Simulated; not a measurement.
**Sc_Zn in ZnS (F-43m), charge −1**

One charge state (−1) of a substitutional impurity in ZnS (F-43m), run in a cell of 54 host atoms with 1 Zn taken out and 1 Sc put in.

Main program and level: unnamed code; plane-wave PAW DFT, r2SCAN; relaxation and single points of a defect supercell at fixed charge in a uniform background.

## Step 1: Set-up

The cell holds 54 atoms: 26 Zn, 27 S and 1 Sc. Its edges and angles: a = 11.435 Å, b = 11.435 Å, c = 11.435 Å, α = 60.0°, β = 60.0°, γ = 60.0°. It derives from ZnS (space group F-43m). Nearest the centre at fractional (0.667, 0.333, 0.667): Sc47 at 0.00 Å, S22 at 2.33 Å, S40 at 2.33 Å, S24 at 2.33 Å, S28 at 2.33 Å, Zn43 at 3.81 Å, Zn35 at 3.81 Å, Zn11 at 3.81 Å. The cell carries charge −1.

Known beforehand: the electronic dielectric constant, 6.09, and the static one, 9.21, computed on the host (DFPT, PBEsol, on the r2SCAN cell), and a cell off the functional's own equilibrium shifts the ionic part.

The cell's shortest repeat is 11.4 Å.

## Step 2: Relaxation, r2SCAN

Random displacements of about 0.05 Å break the site symmetry at the start, so that the relaxation can reach a distorted minimum if there is one. Forces are taken at one point at (¼, ¼, ¼). The cell holds 1 electron more than the neutral one, with a uniform background that keeps it neutral on the whole.

qm1.relax/input.yaml reads:

```yaml
crystal:
  lattice:
    - [0.0, 8.08548368, 8.08548368]
    - [8.08548368, 0.0, 8.08548368]
    - [8.08548368, 8.08548368, 0.0]
  atoms:
    - { symbol: Zn, position: [0.0, 0.0, 0.0] }
    - { symbol: S, position: [0.25, 0.25, 0.25] }
    - { symbol: Zn, position: [0.0, 0.0, 0.33333333] }
    - { symbol: S, position: [0.25, 0.25, 0.58333333] }
    - { symbol: Zn, position: [0.0, 0.0, 0.66666667] }
    - { symbol: S, position: [0.25, 0.25, 0.91666667] }
    - { symbol: Zn, position: [0.0, 0.33333333, 0.0] }
    - { symbol: S, position: [0.25, 0.58333333, 0.25] }
    - { symbol: Zn, position: [0.0, 0.33333333, 0.33333333] }
    - { symbol: S, position: [0.25, 0.58333333, 0.58333333] }
    - { symbol: Zn, position: [0.0, 0.33333333, 0.66666667] }
    - { symbol: S, position: [0.25, 0.58333333, 0.91666667] }
    - { symbol: Zn, position: [0.0, 0.66666667, 0.0] }
    - { symbol: S, position: [0.25, 0.91666667, 0.25] }
    - { symbol: Zn, position: [0.0, 0.66666667, 0.33333333] }
    - { symbol: S, position: [0.25, 0.91666667, 0.58333333] }
    - { symbol: Zn, position: [0.0, 0.66666667, 0.66666667] }
    - { symbol: S, position: [0.25, 0.91666667, 0.91666667] }
    - { symbol: Zn, position: [0.33333333, 0.0, 0.0] }
    - { symbol: S, position: [0.58333333, 0.25, 0.25] }
    - { symbol: Zn, position: [0.33333333, 0.0, 0.33333333] }
    - { symbol: S, position: [0.58333333, 0.25, 0.58333333] }
    - { symbol: Zn, position: [0.33333333, 0.0, 0.66666667] }
    - { symbol: S, position: [0.58333333, 0.25, 0.91666667] }
    - { symbol: Zn, position: [0.33333333, 0.33333333, 0.0] }
    - { symbol: S, position: [0.58333333, 0.58333333, 0.25] }
    - { symbol: Zn, position: [0.33333333, 0.33333333, 0.33333333] }
    - { symbol: S, position: [0.58333333, 0.58333333, 0.58333333] }
    - { symbol: Zn, position: [0.33333333, 0.33333333, 0.66666667] }
    - { symbol: S, position: [0.58333333, 0.58333333, 0.91666667] }
    - { symbol: Zn, position: [0.33333333, 0.66666667, 0.0] }
    - { symbol: S, position: [0.58333333, 0.91666667, 0.25] }
    - { symbol: Zn, position: [0.33333333, 0.66666667, 0.33333333] }
    - { symbol: S, position: [0.58333333, 0.91666667, 0.58333333] }
    - { symbol: Zn, position: [0.33333333, 0.66666667, 0.66666667] }
    - { symbol: S, position: [0.58333333, 0.91666667, 0.91666667] }
    - { symbol: Zn, position: [0.66666667, 0.0, 0.0] }
    - { symbol: S, position: [0.91666667, 0.25, 0.25] }
    - { symbol: Zn, position: [0.66666667, 0.0, 0.33333333] }
    - { symbol: S, position: [0.91666667, 0.25, 0.58333333] }
    - { symbol: Zn, position: [0.66666667, 0.0, 0.66666667] }
    - { symbol: S, position: [0.91666667, 0.25, 0.91666667] }
    - { symbol: Zn, position: [0.66666667, 0.33333333, 0.0] }
    - { symbol: S, position: [0.91666667, 0.58333333, 0.25] }
    - { symbol: Zn, position: [0.66666667, 0.33333333, 0.33333333] }
    - { symbol: S, position: [0.91666667, 0.58333333, 0.58333333] }
    - { symbol: Sc, position: [0.66666667, 0.33333333, 0.66666667] }
    - { symbol: S, position: [0.91666667, 0.58333333, 0.91666667] }
    - { symbol: Zn, position: [0.66666667, 0.66666667, 0.0] }
    - { symbol: S, position: [0.91666667, 0.91666667, 0.25] }
    - { symbol: Zn, position: [0.66666667, 0.66666667, 0.33333333] }
    - { symbol: S, position: [0.91666667, 0.91666667, 0.58333333] }
    - { symbol: Zn, position: [0.66666667, 0.66666667, 0.66666667] }
    - { symbol: S, position: [0.91666667, 0.91666667, 0.91666667] }
  host:
    repeats: [3, 3, 3]
    atoms:
      - { symbol: Zn, position: [0.0, 0.0, 0.0] }
      - { symbol: S, position: [0.75, 0.75, 0.75] }
total_charge: -1
basis:
  ecutwfc: 500
  xc_grid: 2
hamiltonian:
  xc: r2scan
  pseudopotentials: { kind: paw, paw: { folder: soft_1 } }
kpoints:
  mp_grid: { grid: [1, 1, 1], shift: [0.25, 0.25, 0.25] }
scf:
  occupations: { method: fixed }
  max_iter: 80
output:
  forces: true
  charged_corrections:
    epsilon: 6.09
    static_epsilon: 9.21
    defect_position: [0.666667, 0.333333, 0.666667]
relax:
  f_tol: 0.02
  max_steps: 80
  random_displacement: { amplitude: 0.05, seed: 8386 }
checkpoint:
  write: "../qm1.relax.run"
  compress: false
  write_wavefunctions: true
  write_every: 100000
```

On the command line:

```bash
$ dft run input.yaml --threads 4 --pin off --max-ram 15073MiB --backend cpu --events-out ev --progress --plain --runs-dir out
```

Numbers of over 12 decimals in the logs are rounded to 6 here.

What it wrote:

```text
[... repeated set-up lines and file paths are left out, and long positions are rounded to six places ...]
Engine: dft, aarch64-unknown-linux-gnu
Pseudopotentials: kind: paw
Pseudopotential: Zn, paw, valence charge 12, recommended cutoff 500 eV (meta_gga), soft_1/Zn.paw
Pseudopotential: S, paw, valence charge 6, recommended cutoff 500 eV (meta_gga), soft_1/S.paw
Pseudopotential: Sc, paw, valence charge 11, recommended cutoff 500 eV (meta_gga), soft_1/Sc.paw
Functional definition: r2SCAN
  parameter k0 = 0.174
  parameter k1 = 0.065
  parameter a1 = 4.9479
  exchange = r2scan_x(k0 = k0, k1 = k1, a1 = a1)
  correlation = r2scan_c
Crystal: 54 atoms, lattice volume = 1057.178 Å³
Basis set: ecut = 500 eV, 26813 PW (Γ), exchange–correlation on 180×180×180 points (8 copies of the dense FFT grid, shifted against one another)
Bands: 297, of which v1, the nominal top of the filled ones, is band 243 counted from 1 (242 counted from 0)
Symmetry: 1 space group operations
k-points: 1
Non-local potential: Zn, projectors of the file, l = 0: 2, l = 1: 2, l = 2: 3, l = 3: 1
Non-local potential: S, projectors of the file, l = 0: 2, l = 1: 2, l = 2: 1
Non-local potential: Sc, projectors of the file, l = 0: 3, l = 1: 2, l = 2: 3, l = 3: 1
PAW form: soft (Blöchl's): semilocal exchange-correlation on the pseudo side does not see the compensation charge
PAW frozen core: Zn, regenerated for the run's functional (the file was generated under x = pbe(κ = 0.804, μ = 0.219515), c = pbe(β = 0.066725))
PAW frozen core: S, regenerated for the run's functional (the file was generated under x = pbe(κ = 0.804, μ = 0.219515), c = pbe(β = 0.066725))
PAW frozen core: Sc, regenerated for the run's functional (the file was generated under x = pbe(κ = 0.804, μ = 0.219515), c = pbe(β = 0.066725))
PAW one-centre angular grid: Zn, 590 points (default); XC on 160 Gauss nodes
PAW one-centre angular grid: S, 302 points (default); XC on 160 Gauss nodes
PAW one-centre angular grid: Sc, 590 points (default); XC on 224 Gauss nodes
Initial density: superposition of atomic densities (chi_scale 0.1, normalization cell, long waves kept (reshape's long-wave potential 0.05 eV rms))
Initial wavefunctions: pseudopotential atomic-orbital guess
Functional: x = r2scan, c = r2scan; τ floored in thin density (d = 2e-4 eV/Å³)
SCF iter   1: F=—  HF=-113110.449760 eV  |F-HF|=—  |Δ(HF+E_count)|=         —  Δρ=5.44e-2  dr2=4.53e1  dr2_τ=1.02e0  ethr=3.10e-3  ⟨swp⟩=5.0  Hψ=1078  notcnv=0  defer=50
preconditioner: auto → Resta (q_TF=auto, 2.397 Å⁻¹)  ε∞=5.9  [insulator: Δε(μ)=0.002 eV  Ē_g=11.317 eV  n_scr=258 (ndim 8)  ℏωp=25.0 eV  f_vac=0.000  ε∞_Penn≈5.9]
SCF iter   2: F=—  HF=-113107.355834 eV  |F-HF|=—  |Δ(HF+E_count)|=    3.09e0  Δρ=2.62e-2  dr2=9.02e0  dr2_τ=7.29e-1  ethr=3.10e-3  ⟨swp⟩=4.0  Hψ=578  notcnv=0  defer=50
SCF iter   3: F=—  HF=-113106.339481 eV  |F-HF|=—  |Δ(HF+E_count)|=    1.02e0  Δρ=1.65e-2  dr2=2.96e0  dr2_τ=2.63e-2  ethr=1.86e-3  ⟨swp⟩=3.0  Hψ=580  notcnv=0  defer=51
SCF iter   4: F=—  HF=-113108.483179 eV  |F-HF|=—  |Δ(HF+E_count)|=    2.14e0  Δρ=2.93e-2  dr2=2.15e1  dr2_τ=4.53e-1  ethr=6.09e-4  ⟨swp⟩=4.0  Hψ=829  notcnv=0  defer=52  recentre
SCF iter   5: F=—  HF=-113106.342666 eV  |F-HF|=—  |Δ(HF+E_count)|=    2.14e0  Δρ=1.65e-2  dr2=6.14e0  dr2_τ=1.25e-1  ethr=6.09e-4  ⟨swp⟩=4.0  Hψ=576  notcnv=0  defer=52
SCF iter   6: F=—  HF=-113106.265885 eV  |F-HF|=—  |Δ(HF+E_count)|=   7.68e-2  Δρ=5.61e-3  dr2=2.61e-1  dr2_τ=4.25e-2  ethr=6.09e-4  ⟨swp⟩=2.0  Hψ=326  notcnv=0  defer=52
SCF iter   7: F=—  HF=-113106.253209 eV  |F-HF|=—  |Δ(HF+E_count)|=   1.27e-2  Δρ=4.29e-3  dr2=4.47e-1  dr2_τ=4.45e-3  ethr=5.38e-5  ⟨swp⟩=3.0  Hψ=495  notcnv=0  defer=52
SCF iter   8: F=—  HF=-113106.248219 eV  |F-HF|=—  |Δ(HF+E_count)|=   4.99e-3  Δρ=3.75e-3  dr2=4.11e-1  dr2_τ=1.83e-3  ethr=5.38e-5  ⟨swp⟩=2.0  Hψ=252  notcnv=0  defer=52
SCF iter   9: F=—  HF=-113106.239019 eV  |F-HF|=—  |Δ(HF+E_count)|=   9.20e-3  Δρ=3.10e-3  dr2=3.07e-1  dr2_τ=2.61e-3  ethr=5.38e-5  ⟨swp⟩=2.0  Hψ=252  notcnv=0  defer=51
SCF iter  10: F=—  HF=-113106.231532 eV  |F-HF|=—  |Δ(HF+E_count)|=   7.49e-3  Δρ=1.62e-3  dr2=6.95e-2  dr2_τ=7.00e-4  ethr=5.38e-5  ⟨swp⟩=2.0  Hψ=252  notcnv=0  defer=50
SCF iter  11: F=—  HF=-113106.247253 eV  |F-HF|=—  |Δ(HF+E_count)|=   1.57e-2  Δρ=1.31e-2  dr2=4.49e0  dr2_τ=7.76e-2  ethr=1.43e-5  ⟨swp⟩=3.0  Hψ=254  notcnv=0  defer=52  recentre
SCF iter  12: F=—  HF=-113106.231902 eV  |F-HF|=—  |Δ(HF+E_count)|=   1.54e-2  Δρ=2.77e-3  dr2=9.64e-2  dr2_τ=2.75e-3  ethr=1.43e-5  ⟨swp⟩=2.0  Hψ=495  notcnv=0  defer=52
SCF iter  13: F=—  HF=-113106.234473 eV  |F-HF|=—  |Δ(HF+E_count)|=   2.57e-3  Δρ=2.73e-3  dr2=2.54e-1  dr2_τ=4.19e-3  ethr=1.43e-5  ⟨swp⟩=2.0  Hψ=252  notcnv=0  defer=51  recentre
SCF iter  14: F=—  HF=-113106.230355 eV  |F-HF|=—  |Δ(HF+E_count)|=   4.12e-3  Δρ=1.64e-3  dr2=3.36e-2  dr2_τ=6.71e-4  ethr=1.43e-5  ⟨swp⟩=2.0  Hψ=253  notcnv=0  defer=51
SCF iter  15: F=—  HF=-113106.231029 eV  |F-HF|=—  |Δ(HF+E_count)|=   6.73e-4  Δρ=1.86e-3  dr2=9.03e-2  dr2_τ=9.77e-4  ethr=6.92e-6  ⟨swp⟩=2.0  Hψ=252  notcnv=0  defer=50  recentre
SCF iter  16: F=—  HF=-113106.230371 eV  |F-HF|=—  |Δ(HF+E_count)|=   6.58e-4  Δρ=1.54e-3  dr2=3.71e-2  dr2_τ=7.39e-4  ethr=6.92e-6  ⟨swp⟩=2.0  Hψ=252  notcnv=0  defer=50
SCF iter  17: F=—  HF=-113106.230087 eV  |F-HF|=—  |Δ(HF+E_count)|=   2.84e-4  Δρ=9.26e-4  dr2=9.23e-3  dr2_τ=2.34e-4  ethr=6.92e-6  ⟨swp⟩=1.0  Hψ=250  notcnv=0  defer=47
SCF iter  18: F=—  HF=-113106.230906 eV  |F-HF|=—  |Δ(HF+E_count)|=   8.19e-4  Δρ=1.31e-3  dr2=4.69e-2  dr2_τ=6.75e-4  ethr=1.90e-6  ⟨swp⟩=1.0  Hψ=297  notcnv=0  defer=47  recentre
SCF iter  19: F=—  HF=-113106.230637 eV  |F-HF|=—  |Δ(HF+E_count)|=   2.69e-4  Δρ=1.05e-3  dr2=2.72e-2  dr2_τ=4.67e-4  ethr=1.90e-6  ⟨swp⟩=2.0  Hψ=251  notcnv=0  defer=48
SCF iter  20: F=—  HF=-113106.231134 eV  |F-HF|=—  |Δ(HF+E_count)|=   4.97e-4  Δρ=1.57e-3  dr2=7.51e-2  dr2_τ=1.48e-3  ethr=1.90e-6  ⟨swp⟩=2.0  Hψ=253  notcnv=0  defer=48  recentre
SCF iter  21: F=—  HF=-113106.230718 eV  |F-HF|=—  |Δ(HF+E_count)|=   4.16e-4  Δρ=1.02e-3  dr2=3.06e-2  dr2_τ=6.36e-4  ethr=1.90e-6  ⟨swp⟩=1.0  Hψ=250  notcnv=0  defer=47
SCF iter  22: F=—  HF=-113106.230614 eV  |F-HF|=—  |Δ(HF+E_count)|=   1.03e-4  Δρ=1.01e-3  dr2=3.18e-2  dr2_τ=1.84e-4  ethr=1.90e-6  ⟨swp⟩=1.0  Hψ=250  notcnv=0  defer=50
SCF iter  23: F=—  HF=-113106.230590 eV  |F-HF|=—  |Δ(HF+E_count)|=   2.46e-5  Δρ=1.05e-3  dr2=2.55e-2  dr2_τ=6.70e-4  ethr=1.90e-6  ⟨swp⟩=2.0  Hψ=251  notcnv=0  defer=50
[...]
greatest PAW one-centre occupation: 0.998 electrons in one spin orbital (limit 2), on the Sc atom at site 46 (counted from 0), in its partial waves of l = 0
relax step   1: F+E_penalty+E_count = -113106.23050905 eV  Δ(F+E_penalty+E_count) = +0.000e0 eV  max|allowed force component| = 1.114e0 eV/Å  Δτ_max = 0.0000 Å  (33 SCF iters, dr2 threshold 1.00e-5 eV, accepted)
[... the SCF cycles and remarks between the steps are left out from here to the last step ...]
relax step   2: F+E_penalty+E_count = -113106.87480181 eV  Δ(F+E_penalty+E_count) = -6.443e-1 eV  max|allowed force component| = 3.776e-1 eV/Å  Δτ_max = 0.1126 Å  (30 SCF iters, dr2 threshold 7.75e-5 eV, accepted)
relax step   3: F+E_penalty+E_count = -113106.95357070 eV  Δ(F+E_penalty+E_count) = -7.877e-2 eV  max|allowed force component| = 4.340e-1 eV/Å  Δτ_max = 0.2000 Å  (14 SCF iters, dr2 threshold 8.91e-6 eV, accepted)
relax step   4: F+E_penalty+E_count = -113107.03290927 eV  Δ(F+E_penalty+E_count) = -7.934e-2 eV  max|allowed force component| = 1.376e-1 eV/Å  Δτ_max = 0.2000 Å  (13 SCF iters, dr2 threshold 2.17e-5 eV, accepted)
relax step   5: F+E_penalty+E_count = -113107.02697166 eV  Δ(F+E_penalty+E_count) = +5.938e-3 eV  max|allowed force component| = 2.293e-1 eV/Å  Δτ_max = 0.2000 Å  (13 SCF iters, dr2 threshold 1.91e-6 eV, rejected (line search))
relax step   6: F+E_penalty+E_count = -113107.04145897 eV  Δ(F+E_penalty+E_count) = -8.550e-3 eV  max|allowed force component| = 9.345e-2 eV/Å  Δτ_max = 0.1000 Å  (12 SCF iters, accepted)
relax step   7: F+E_penalty+E_count = -113107.04358220 eV  Δ(F+E_penalty+E_count) = -2.123e-3 eV  max|allowed force component| = 1.199e-1 eV/Å  Δτ_max = 0.1000 Å  (14 SCF iters, dr2 threshold 8.78e-7 eV, accepted)
relax step   8: F+E_penalty+E_count = -113107.04785516 eV  Δ(F+E_penalty+E_count) = -4.273e-3 eV  max|allowed force component| = 9.454e-3 eV/Å  Δτ_max = 0.0404 Å  (9 SCF iters, dr2 threshold 6.63e-6 eV, accepted)
iter 1 solved again at ethr=1.57e-10 eV; its pass at ethr=3.10e-3 eV (dr2=7.63e-7 eV) is discarded
SCF iter   1: F=—  HF=-113107.047856 eV  |F-HF|=—  |Δ(HF+E_count)|=         —  Δρ=5.72e-6  dr2=7.84e-7  dr2_τ=7.20e-9  ethr=1.57e-10  ⟨swp⟩=1.0  Hψ=751  notcnv=0  defer=51
SCF iter   2: F=—  HF=-113107.047856 eV  |F-HF|=—  |Δ(HF+E_count)|=   3.32e-7  Δρ=2.14e-5  dr2=1.23e-5  dr2_τ=2.79e-7  ethr=1.57e-10  ⟨swp⟩=2.0  Hψ=491  notcnv=0  defer=51  recentre
SCF iter   3: F=-113107.047856 eV  HF=-113107.047856 eV  |F-HF|=2.91e-9  |Δ(HF+E_count)|=   3.56e-7  Δρ=1.25e-6  dr2=2.35e-8  dr2_τ=6.01e-10  ethr=2.06e-11  ⟨swp⟩=3.0  Hψ=1035  notcnv=0
SCF 9 converged in 3 iterations: F = -113107.047856 eV  dr2 = 2.35e-8
relax step   9: F+E_penalty+E_count = -113107.04785580 eV  Δ(F+E_penalty+E_count) = -6.450e-7 eV  max|allowed force component| = 9.408e-3 eV/Å  Δτ_max = 0.0000 Å  (3 SCF iters, accepted)
NSCF: frozen V_eff on 1 k-points
the band table was solved once a step of the walk had ended and its energy, with any forces and stress, was formed, with the checks that follow a solve (1280 applications of the Hamiltonian). They found nothing against the state; [...]
iter 1 solved again at ethr=4.62e-12 eV; its pass at ethr=3.10e-3 eV (dr2=2.24e-8 eV) is discarded
SCF iter   1: F=—  HF=-113107.047856 eV  |F-HF|=—  |Δ(HF+E_count)|=         —  Δρ=1.25e-6  dr2=2.36e-8  dr2_τ=6.01e-10  ethr=4.62e-12  ⟨swp⟩=2.0  Hψ=1062  notcnv=0
SCF iter   2: F=-113107.047856 eV  HF=-113107.047856 eV  |F-HF|=7.49e-8  |Δ(HF+E_count)|=   4.98e-9  Δρ=1.96e-6  dr2=9.53e-8  dr2_τ=2.23e-9  ethr=4.62e-12  ⟨swp⟩=4.0  Hψ=786  notcnv=0
SCF 10 converged in 2 iterations: F = -113107.047856 eV  dr2 = 9.53e-8
NSCF: frozen V_eff on 1 k-points
the band table was solved once a step of the walk had ended and its energy, with any forces and stress, was formed, with the checks that follow a solve (919 applications of the Hamiltonian). They found nothing against the state; [...]
SCF converged after 2 iterations
Free energy (F): -113107.047856 eV
Harris-Foulkes:  -113107.047856 eV  (|F-HF|=7.49e-8)
Internal energy: -113107.047856 eV  (E = F + TS)
E sigma→0 (E₀):  -113107.047856 eV
Fermi energy:    8.756045 eV
--- Per-component energies (eV) ---
  E_band       = -191.179970
  E_kinetic    = 6893.806617
  E_local      = -60112.685127  (includes V_loc(G=0)·N_el)
  E_nonlocal   = 22563.207603
  E_hartree    = 22975.937642
  E_xc         = -4183.647456
  E_vxc        = -3877.820560  (∫ρ·V_xc dr)
  E_paw        = -67485.881817  (= ΣΔE_a)
  E_vpaw       = -11799.901352  (= ΣTr[D̂ρ^β])
  E_aug_tail   = 0.001824  (compensation charges beyond the density's cutoff)
  E_vtau       = 190.333586  (kinetic-family band-sum trace: ∫τ·v_τ [+ j·A + Jᵃ·Aᵃ] dr)
  E_ewald      = -33749.836910
  E_core_change = -7.950231  (= ΣΔE_core)
  E_smearing   = -0.000000  (= −TS)
  E_closure    = -0.000000  (closes the sum)
  E_deformation_potential = -12.082321  (in the stress; not in F)
  Σ components = -113107.047856   (vs F -113107.047856, Δ=0.00e0)
--- Forces (eV/Å), atoms counted from 1 ---
  atom   1  Zn    -0.00064729    -0.00035173    -0.00145168
  atom   2  S      0.00191194    -0.00003940    -0.00154441
  [... 8 atoms left out ...]
  atom  11  Zn     0.00073689     0.00067248     0.00041395
  [... 10 atoms left out ...]
  atom  22  S     -0.00021079     0.00056728    -0.00199971
  [... 1 atom left out ...]
  atom  24  S     -0.00367171    -0.00334070    -0.00026744
  atom  25  Zn     0.00028527    -0.00367523     0.00205272
  [... 2 atoms left out ...]
  atom  28  S     -0.00631883     0.00500214     0.00090844
  [... 6 atoms left out ...]
  atom  35  Zn     0.00309847    -0.00341656     0.00030752
  [... 4 atoms left out ...]
  atom  40  S      0.00602841    -0.00797078    -0.00153658
  [... 2 atoms left out ...]
  atom  43  Zn     0.00422808     0.00536599     0.00214837
  [... 3 atoms left out ...]
  atom  47  Sc     0.00678045     0.00937092    -0.00077071
  [... 5 atoms left out ...]
  atom  53  Zn     0.00112961     0.00185163     0.00143577
  [... 1 atom left out ...]
  max |Σ_I F_I| component: 9.13e-4 eV/Å
--- Charged-cell corrections in eV (Makov–Payne, q = -1.000 e, ε = 9.210) ---
  F (periodic)     = -113107.047856  (uncorrected; the corrections below are reported, never added to it)
  E_corr1          = +0.221642  (monopole, q²α_M/2εL)
  F Makov-Payne    = -113106.826214  (F + E_corr1; no measured alignment; for a localised charge, not one spread in a band: unchecked)
  no potential alignment in this run, which stands beside a crystal: run the host's input off dft write-host-input, and read the two finished runs by dft place-levels (neither reads a slab, a wire or a sheet, whose cell leaves a vacuum)
--- Band table (eV) ---
  k-point 0: bands = ["-44.5333", "-22.3512", "-22.2670", "-22.1222", [... 289 left out ...] "12.7539", "12.7737", "12.8171", "12.8419"]
--- Relaxed structure (9 steps of the walk, 8 accepted, 0 SCFs on fresh bases) ---
  F+E_penalty+E_count = -113107.04785580 eV   max|allowed force component| = 9.408e-3 eV/Å
  atoms:
    - { symbol: Zn, position: [0.001042, 0.000398, -0.001653] }
    - { symbol: S, position: [0.248308, 0.250137, 0.251413] }
    [... 8 atoms left out ...]
    - { symbol: Zn, position: [0.000864, 0.336236, 0.663148] }
    [... 10 atoms left out ...]
    - { symbol: S, position: [0.574452, 0.240672, 0.575290] }
    [... 1 atom left out ...]
    - { symbol: S, position: [0.573802, 0.240123, 0.943776] }
    - { symbol: Zn, position: [0.324912, 0.337097, 0.002118] }
    [... 2 atoms left out ...]
    - { symbol: S, position: [0.586800, 0.582933, 0.580826] }
    [... 6 atoms left out ...]
    - { symbol: Zn, position: [0.336637, 0.666133, 0.663985] }
    [... 4 atoms left out ...]
    - { symbol: S, position: [0.916726, 0.253112, 0.580753] }
    [... 2 atoms left out ...]
    - { symbol: Zn, position: [0.668654, 0.334970, 0.003219] }
    [... 3 atoms left out ...]
    - { symbol: Sc, position: [0.648596, 0.314853, 0.685126] }
    [... 5 atoms left out ...]
    - { symbol: Zn, position: [0.669898, 0.667083, 0.663218] }
    [... 1 atom left out ...]
```

It took 6 min on 4 threads of Arm Neoverse V2, shared host; peak memory 2.9 GiB.

Step by step:

```
step  energy less that of the first step (eV)  largest force component (eV/Å)
   1                                   0.0000                          1.1137
   2                                  -0.6443                          0.3776
   3                                  -0.7231                          0.4340
   4                                  -0.8024                          0.1376
   5                                  -0.7965                          0.2293
   6                                  -0.8109                          0.0935
   7                                  -0.8131                          0.1199
   8                                  -0.8173                          0.0095
   9                                  -0.8173                          0.0094
```

Relaxation step 5 was tried and not accepted.

The atoms that moved most (Å, from the sites as typed, ahead of the random displacement, the mean shift of all atoms taken out):

```
atom      dx      dy      dz  length
Sc47   0.007   0.007  -0.294   0.294
 S24   0.146   0.146  -0.156   0.259
 S22  -0.134  -0.133  -0.146   0.239
Zn25   0.054  -0.047  -0.036   0.081
Zn37  -0.047   0.054  -0.037   0.080
Zn41  -0.052   0.050  -0.025   0.076
Zn29   0.050  -0.051  -0.023   0.075
Zn43   0.046   0.046   0.031   0.072
```

The largest force component ends at 0.0094 eV/Å, within the tolerance of 0.02 eV/Å. The energy fell by 0.82 eV, counted from the randomly displaced start.

Neighbours of Sc47 at the end:

```
atom  distance (Å)
 S22         2.422
 S24         2.425
 S28         2.518
 S40         2.518
Zn29         3.669
Zn37         3.669
Zn41         3.670
Zn25         3.670
```

(Part 1 of 2 ends here.)

[Logs are printed without paths, hosts, clocks, repeated set-up lines and the standing remarks that a program may print on its own settings, such as how far it seeks lower states.]

[Hosts, paths, dates, database ids (printed as entryN), source tags and the programs' standing remarks are cut or masked in the printed files.]

[A defect's name tells the site on which it was built; relaxed atoms can leave that site.]

[For some hosts the program warned that the k-mesh of the response run may be too coarse for force constants and the static dielectric constant; such warnings are not shown here.]
